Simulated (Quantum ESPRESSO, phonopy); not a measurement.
## GaAs: pressure against volume, fitted and tested on a withheld row

System: GaAs, 1 Ga and 1 As in the cell, space group F-43m. From the study “GaAs (F-43m): a volume series of phonon spectra”.

Method: DFT LDA, scalar-relativistic, plane waves, GBRV ultrasoft pseudopotentials (Quantum ESPRESSO 7.5). Settings shared by all rows: cutoff 45 Ry, Gaussian occupations. The q-mesh is coarse, and the expansion can converge slowly with it. The printed pressures lie 0.43 GPa below −dE/dV of the same runs on average, in a series that spans 5.8 GPa: energy and stress disagree, as they do when the basis is incomplete, so the pressures are not converged. The gap is near zero in part of this series and the runs use smearing, so partly filled states at the band edge can make or hide a soft mode on these k-meshes; denser meshes were not tried.

Computed values, one withheld:

| volume (Å³/atom) | pressure (GPa) |
| --- | --- |
| 21.335 | 2.433 |
| 21.665 | 1.146 |
| 21.995 | -0.037 |
| 22.325 | ? |
| 22.655 | -2.121 |
| 23.095 | -3.324 |

**Question.** Choose a law, fit it, and give the withheld pressure (volume = 22.325 Å³/atom).

**Law.** The bulk modulus is B = −dP/d ln V, and it changes with volume, so the pressure is fitted as a parabola in u = ln(V/22.325). In symbols, P = c0 + c1 u + c2 u², with pressure in GPa.

**Fit.** Least squares on 5 rows gives c0 = -1.12549, c1 = -70.6134 and c2 = 171.959.

| volume (Å³/atom) | u | computed | fit | computed − fit |
| --- | --- | --- | --- | --- |
| 21.335 | -0.045358 | 2.433 | 2.4312 | 0.0018 |
| 21.665 | -0.030009 | 1.146 | 1.1484 | -0.0024 |
| 21.995 | -0.014892 | -0.037 | -0.0358 | -0.0012 |
| 22.655 | 0.014673 | -2.121 | -2.1246 | 0.0036 |
| 23.095 | 0.033909 | -3.324 | -3.3222 | -0.0018 |

At V = 22.325, where u = 0, the slope gives B = −dP/d ln V = 70.6 GPa. The fit crosses zero pressure at u = -0.0154, V = 21.98 Å³/atom.

**Prediction.** At volume = 22.325 Å³/atom, u = 0, so the law predicts -1.1255 GPa. The computed value is -1.123 GPa, 0.0025 above the prediction (0.2 % of it). The row lies between fitted rows, so this is an interpolation. The miss is about equal to the rms residual of the fit, 0.0023.

Measured cost of this study's runs, whether or not they are used above (Quantum ESPRESSO's pw.x, LDA, GaAs, cutoff 45 Ry), on shared hosts:

| run | atoms | k-mesh | supercell | hardware | runs | wall time |
| --- | --- | --- | --- | --- | --- | --- |
| SCF | 2 | 6×6×6 | – | 8 MPI ranks of Arm Neoverse V2 | 1 | 2.3 s |
| cell relaxation | 2 | 12×12×12 | – | 8 MPI ranks of Arm Neoverse V2 | 1 | 24 s |
| SCF | 2 | 12×12×12 | – | 8 MPI ranks of Arm Neoverse V2 | 6 | 4.8 to 7.9 s each |
| SCF | 16 in the unit cell | 4×4×4 | 2×2×2 | 4 MPI ranks of Arm Neoverse V2 | 5 | 6.2 to 8.1 min each |
| SCF | 16 in the unit cell | 3×3×3 | 2×2×2 | 4 MPI ranks of Arm Neoverse V2 | 2 | 3 min each |

[Hosts, paths, dates, database ids (printed as entryN), source tags and the programs' standing remarks are cut or masked in the printed files.]

[A step with changed settings may run another functional than the one named; its input shows which.]
